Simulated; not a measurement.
# AsSe (model structure): what the settings do to the optical spectrum

Settings are changed, step by step, from a base run on AsSe (model structure). The structure is a model built here, which may or may not match a known phase.

Main program and level: unnamed code; DFT, PBE, plane-wave PAW, default files, scalar-relativistic, independent-particle optical response without local fields.

This is a report of a sequence of runs, with most program output left out.

### 1. Set-up

The cell holds 4 atoms: 2 Se and 2 As. Its edges and angles: a = 3.841 Å, b = 3.841 Å, c = 29.924 Å, α = 90.0°, β = 90.0°, γ = 87.2°. All Bi replaced by As in a single layer of BiSe. Vacuum lies along c. The height across the vacuum is the one that the program set for its solve, not the one typed.

### 2. Relaxation

Spectra hang on bond lengths, so the cell is first brought to its minimum.

This step: DFT, PBE, plane-wave PAW, default files, scalar-relativistic, relaxation.

Input file input.yaml:

```yaml
crystal:
  lattice:
    - [3.84094718, 0.0, 0.0]
    - [0.19045694, 3.83622227, 0.0]
    - [0.0, 0.0, 19.3923721]
  atoms:
    - { symbol: Se, position: [0.96915538, 0.96915538, 0.44827331] }
    - { symbol: Se, position: [0.47540253, 0.47540253, 0.55172669] }
    - { symbol: As, position: [0.0, 0.0, 0.57894845] }
    - { symbol: As, position: [0.44455791, 0.44455791, 0.42105155] }
  periodic: [true, true, false]
kpoints:
  mp_grid: { grid: [7, 7, 1] }
scf:
  occupations: { method: fermi_dirac, width: 0.05 }
hamiltonian:
  xc: pbe
  pseudopotentials: { kind: paw }
output:
  forces: true
  stress: true
relax:
  f_tol: 0.02
  max_steps: 50
  cell: {}
```

Run with:

```
dft run input.yaml --threads 4 --pin off --max-ram 8192MiB --backend cpu --events-out ev --progress --plain --runs-dir out
```

Elapsed: 77 s, on 4 threads of Arm Neoverse V2, shared host; peak memory 0.99 GiB; 4.8 min of CPU time.

With the open boundary the program solves in a cell lengthened to 29.9 Å along the normal; volumes below are of that cell.

The steps of the relaxation (22 of 25):

```csv
step,energy less that of the first step (eV),largest force component (eV/Å),volume (Å³)
1,0.0000,1.2498,440.92
2,-0.3118,0.1976,451.51
3,-0.3670,0.1290,472.91
4,-0.3930,0.0454,464.04
6,-0.3974,0.0063,462.31
7,-0.3978,0.0092,463.66
8,-0.3989,0.0419,467.31
9,-0.4075,0.1803,472.65
10,-0.5072,0.1899,504.01
11,-0.1312,2.2940,542.61
12,-0.5122,0.3254,516.35
14,-0.5591,0.0365,519.23
15,-0.5629,0.0288,517.17
16,-0.5072,0.3527,508.08
17,-0.5661,0.0545,519.14
18,-0.5663,0.0561,518.70
19,-0.5705,0.0128,517.02
20,-0.5709,0.0045,516.42
22*,-0.5742,0.0093,516.11
23,-0.5741,0.0192,516.86
24,-0.5743,0.0024,516.61
25*,-0.5743,0.0024,516.61
```

Relaxation steps marked * repeat the geometry before them on a plane-wave basis chosen anew for their cell, so energy and pressure can jump there. Other such steps can lie between the rows shown. Relaxation steps 11, 16, 23 were tried and not accepted.

The run keeps the 4 symmetry operations that it works with, so distortions that break them were not tested.

```csv
cell as run,before,after,change
a (Å),3.841,4.155,+8.2 %
b (Å),3.841,4.155,+8.2 %
γ (°),87.16,89.48,+2.7 %
```

The atoms that moved most (Å, along periodic axes as changes of fractional coordinates times the final cell, across vacuum about the mean position):

```csv
atom,dx,dy,dz,length
As3,-0.230,-0.219,-0.520,0.609
As4,0.230,0.219,0.520,0.609
Se1,0.265,0.252,-0.304,0.476
Se2,-0.265,-0.252,0.304,0.476
```

The relaxed structure:

```xyz
4
Lattice="4.1542 -0.0842 0.0000 0.1219 4.1533 0.0000 0.0000 0.0000 29.9240" Properties=species:S:1:pos:R:3
Se    4.4090    4.1955    8.3888
Se    1.7681    1.6825   11.0036
As   -0.2298   -0.2187   10.7072
As    2.1308    2.0276    8.6851
```

The relaxation ends with a largest force component of 0.0024 eV/Å.

### 3. Spectrum

The spectrum is a sum over vertical transitions between filled and empty bands at the fixed density, so many empty bands are needed.

This step: DFT, PBE, plane-wave PAW, default files, scalar-relativistic, independent-particle optical response without local fields.

Input file input.yaml:

```yaml
crystal:
  lattice:
    - [4.1542321421, -0.0841777735, 0.0]
    - [0.1219172432, 4.1532958929, 0.0]
    - [0.0, 0.0, 17.61]
  atoms:
    - { symbol: Se, position: [1.0310687823, 1.0310687823, 0.425757207] }
    - { symbol: Se, position: [0.4134891277, 0.4134891277, 0.574242793] }
    - { symbol: As, position: [-0.0537405327, -0.0537405327, 0.5574127664] }
    - { symbol: As, position: [0.4982984427, 0.4982984427, 0.4425872336] }
kpoints:
  mp_grid: { grid: [9, 9, 1] }
scf:
  occupations: { method: fermi_dirac, width: 0.1 }
hamiltonian:
  xc: pbe
  pseudopotentials: { kind: paw }
output:
  optics:
    e_range: [0, 20]
    de: 0.05
    sigma: 0.05
    drude_damping: 0.1
    nscf_kmesh: { grid: [16, 16, 1] }
    bands: { spectra_wanted_up_to: 20 }
```

The job ended after 2.9 min (4 threads; peak memory 3 GiB).

Numbers from this step:

| Item | Value |
| --- | --- |
| strongest absorbance peak | 2.108 eV |
| peak absorbance | 17.20 % |
| bands summed | 153 |
| spectra valid up to | 29.96 eV |
| program's estimate of the k-sum error in Im epsilon | 0.61 % |
| electrons in the f-sum | 24.44 |

The absorbance of the free sheet has structure finer than the step of the table below, so its rows give means over 0.5 eV, whole bins alone (the curve runs from 0.3 to 20 eV). Peaks (eV: height): E ∥ x 0.70: 13.1, 2.10: 17.1, 2.50: 14.9, 5.00: 5.12, 8.50: 10.5, 8.95: 13.9; E ∥ y 0.70: 13.7, 2.10: 16.0, 2.50: 14.2, 5.00: 4.83, 8.50: 10.2, 8.95: 14.5.

The absorbance of the free sheet by photon energy; means over each step:

```
photon energy (eV)  E ∥ x (%)  E ∥ y (%)
               1.0       7.35       7.57
               1.5       3.28       3.24
               2.0       8.45       7.97
               2.5       11.2       10.6
               3.0       6.13       5.85
               3.5       3.84       3.70
               4.0       3.24       3.15
               4.5       3.59       3.44
               5.0       3.83       3.67
               5.5       3.09       3.11
               6.0       2.98       2.95
               6.5       2.85       2.87
               7.0       2.88       2.89
               7.5       4.18       4.13
               8.0       8.37       8.33
               8.5       9.02       8.85
               9.0       10.4       10.6
               9.5       7.81       7.85
              10.0       7.11       7.13
              10.5       6.84       6.83
              11.0       5.40       5.43
              11.5       5.13       5.12
              12.0       4.79       4.80
              12.5       4.57       4.60
              13.0       4.29       4.31
              13.5       3.55       3.59
              14.0       3.61       3.61
              14.5       3.01       3.01
              15.0       3.18       3.19
              15.5       3.22       3.22
              16.0       3.08       3.08
              16.5       2.58       2.61
              17.0       2.68       2.69
              17.5       2.06       2.05
              18.0       1.94       1.95
              18.5       1.74       1.77
              19.0       1.81       1.84
              19.5       1.52       1.52
```

### 4. Sum at the mesh points, 15×15×1

How good is the plain sum over mesh points?

input.yaml: that of step 3 with these lines changed.

```diff
@@ -23,3 +23,4 @@
     drude_damping: 0.1
-    nscf_kmesh: { grid: [16, 16, 1] }
+    nscf_kmesh: { grid: [15, 15, 1] }
+    kdotp_interpolation: "off"
     bands: { spectra_wanted_up_to: 20 }
```

The job ended after 68 s (4 threads; peak memory 2.7 GiB).

Read-outs, printed or worked out from the files:

| Property | Result |
| --- | --- |
| spectra valid up to | 30.32 eV |
| electrons in the f-sum | 24.53 |

The sum runs over mesh points 0.10 Å⁻¹ apart with no interpolation, so peaks are partly noise of the mesh, and the Drude plasma energy, a sum over the Fermi surface, isn't converged.

The absorbance of the free sheet, E ∥ x has structure finer than the step of the table below, so its rows give means over 0.5 eV, whole bins alone (the curve runs from 0.3 to 20 eV). Peaks (eV: height): base run 0.70: 13.1, 2.10: 17.1, 2.50: 14.9, 5.00: 5.12, 8.50: 10.5, 8.95: 13.9; sum at the mesh points, 15×15×1 0.40: 19.8, 0.60: 21.6, 0.85: 18.0, 2.05: 21.0, 2.25: 21.6, 2.60: 14.2, 8.95: 14.8.

The runs together, line E ∥ x. Absorbance of the free sheet, E ∥ x against photon energy; means over each step:

| photon energy (eV) | base run (%) | sum at the mesh points, 15×15×1 (%) |
| --- | --- | --- |
| 1.0 | 7.35 | 7.08 |
| 1.5 | 3.28 | 3.43 |
| 2.0 | 8.45 | 8.28 |
| 2.5 | 11.2 | 10.8 |
| 3.0 | 6.13 | 6.76 |
| 3.5 | 3.84 | 3.44 |
| 4.0 | 3.24 | 3.07 |
| 4.5 | 3.59 | 3.60 |
| 5.0 | 3.83 | 3.95 |
| 5.5 | 3.09 | 3.00 |
| 6.0 | 2.98 | 3.00 |
| 6.5 | 2.85 | 2.85 |
| 7.0 | 2.88 | 2.84 |
| 7.5 | 4.18 | 4.34 |
| 8.0 | 8.37 | 8.36 |
| 8.5 | 9.02 | 9.03 |
| 9.0 | 10.4 | 10.6 |
| 9.5 | 7.81 | 6.99 |
| 10.0 | 7.11 | 7.27 |
| 10.5 | 6.84 | 7.12 |
| 11.0 | 5.40 | 5.25 |
| 11.5 | 5.13 | 5.08 |
| 12.0 | 4.79 | 4.88 |
| 12.5 | 4.57 | 4.37 |
| 13.0 | 4.29 | 4.73 |
| 13.5 | 3.55 | 3.24 |
| 14.0 | 3.61 | 3.59 |
| 14.5 | 3.01 | 3.06 |
| 15.0 | 3.18 | 3.17 |
| 15.5 | 3.22 | 3.35 |
| 16.0 | 3.08 | 2.88 |
| 16.5 | 2.58 | 2.60 |
| 17.0 | 2.68 | 2.76 |
| 17.5 | 2.06 | 2.08 |
| 18.0 | 1.94 | 1.90 |
| 18.5 | 1.74 | 1.71 |
| 19.0 | 1.81 | 1.88 |
| 19.5 | 1.52 | 1.50 |

### 5. Summary of results

* strongest absorbance peak: 2.11 eV
* peak absorbance: 17.2 %

What this shows: In the base run the highest peak of the absorbance, the carriers’ rise at the lowest energies apart, is 17.2 % of normally incident light, at 2.11 eV (E ∥ x, up to 20 eV). The carriers' damping of 0.1 eV is typed, not computed; it shapes the response at the lowest energies. In the base run the cell is 17.6 Å high, and the in-plane polarisability is (ε − 1) times that height over 4π; a run in another cell uses its own height. The Fermi-Dirac width of 0.1 eV acts as an electron temperature of 1200 K in the carriers' term.

[Logs are printed without paths, hosts, clocks, repeated set-up lines and the standing remarks that a program may print on its own settings, such as how far it seeks lower states.]

[Hosts, paths, dates, database ids (printed as entryN), source tags and the programs' standing remarks are cut or masked in the printed files.]
